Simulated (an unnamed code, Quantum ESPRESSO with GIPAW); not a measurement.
# SiC: reducing one 29Si shielding tensor by hand

A GIPAW calculation (PBEsol, plane-wave PAW, Quantum ESPRESSO with GIPAW in a patched development version; no macroscopic shape term) gives this shielding tensor, in ppm and Cartesian axes, for one Si site of SiC (atom 3; SiC4; site symmetry 3m):

```
    358.20        0.00        0.00
      0.00      358.20        0.00
      0.00        0.00      347.61
```

The cell is the P6_3mc form of a database entry, static and at 0 K.

Reference lines, from the same functional and files: 29Si bound to N, or without O or F neighbours: δ = (329.7 − σ) / 1.076, zero at TMS, fitted to 5 measured values, from LiSiNO, Si2N2O and Si3N4, with a scatter of 3.6 ppm r.m.s. (this compound left out), with σ taken with the shape term of a sphere (6.1 ppm here). Kinds of site that fitted badly were split off after the misses were seen, so the scatter is that of the points kept.

**Task.** Find the isotropic shielding, the principal values, span and skew, and the reduced anisotropy and asymmetry, and turn them into shifts.

1. The isotropic value is a third of the trace: (358.20 + 358.20 + 347.61) / 3 = 354.7 ppm.

2. Line positions depend to first order on the symmetric part alone, (σ + σᵀ)/2, which here differs from the tensor by rounding at most. Less the isotropic value it is

```
      3.53        0.00        0.00
      0.00        3.53        0.00
      0.00        0.00       -7.06
```

3. For this traceless matrix D, let p = tr(D²)/6 = 12.46 and q = det(D)/2 = -43.99. With φ = arccos(q / p^(3/2)) / 3 = 60.00°, the eigenvalues are 2√p cos(φ + 120°·m): 3.5, 3.5 and -7.1. So σ11 = 347.6, σ22 = 358.2 and σ33 = 358.2 ppm.

4. Span Ω = σ33 − σ11 = 10.6 ppm. Skew κ = 3(σ_iso − σ22)/Ω = -1.00.

5. In the Haeberlen order, zz is the value farthest from σ_iso (347.6), yy the nearest (358.2). The reduced anisotropy is σ_zz − σ_iso = -7.1 ppm and η = (σ_yy − σ_xx)/(σ_zz − σ_iso) = 0.00. η = 0 and κ = ±1 follow from the axis through the site.

6. On the shift scale δ = (329.7 − σ − 6.1) / 1.076: δ_iso = -28.9 ppm, δ11 = -22.3, δ22 = -32.1, δ33 = -32.1 ppm. From the shielding alone, a static powder pattern of a rigid site has its edges at δ11 and δ33 and its peak at δ22. The line's scatter, 3.6 ppm, is the least error to expect on δ_iso. The slope was fitted to isotropic values, so its use on principal values is an assumption. The sphere's term is a rough estimate taken as isotropic; its anisotropy can move the principal values by a few ppm, most in hexagonal and trigonal cells, where this build's susceptibility is unreliable.

Wall times in the study that this comes from, which may hold more runs than are used here (PBEsol, SiC, 8 atoms, k-mesh 10×10×3, cutoff 55 Ry), all on 4 MPI ranks of Arm Neoverse V2, shared host:

| program | run | wall time |
| --- | --- | --- |
| Quantum ESPRESSO's pw.x | SCF | 68 s |
| Quantum ESPRESSO's gipaw.x | NMR shieldings | 7 min |

Each time is that of one step. Some steps read the files of earlier runs, which need not all be listed here.

[Banner, clock, file and message-heading lines were taken out of the pw.x and gipaw.x logs.]

[Logs are printed without paths, hosts, clocks, repeated set-up lines and the standing remarks that a program may print on its own settings, such as how far it seeks lower states.]

[Hosts, paths, dates, database ids (printed as entryN), source tags and the programs' standing remarks are cut or masked in the printed files.]

[This study's Quantum ESPRESSO runs used a patched development version (8.0dev).]
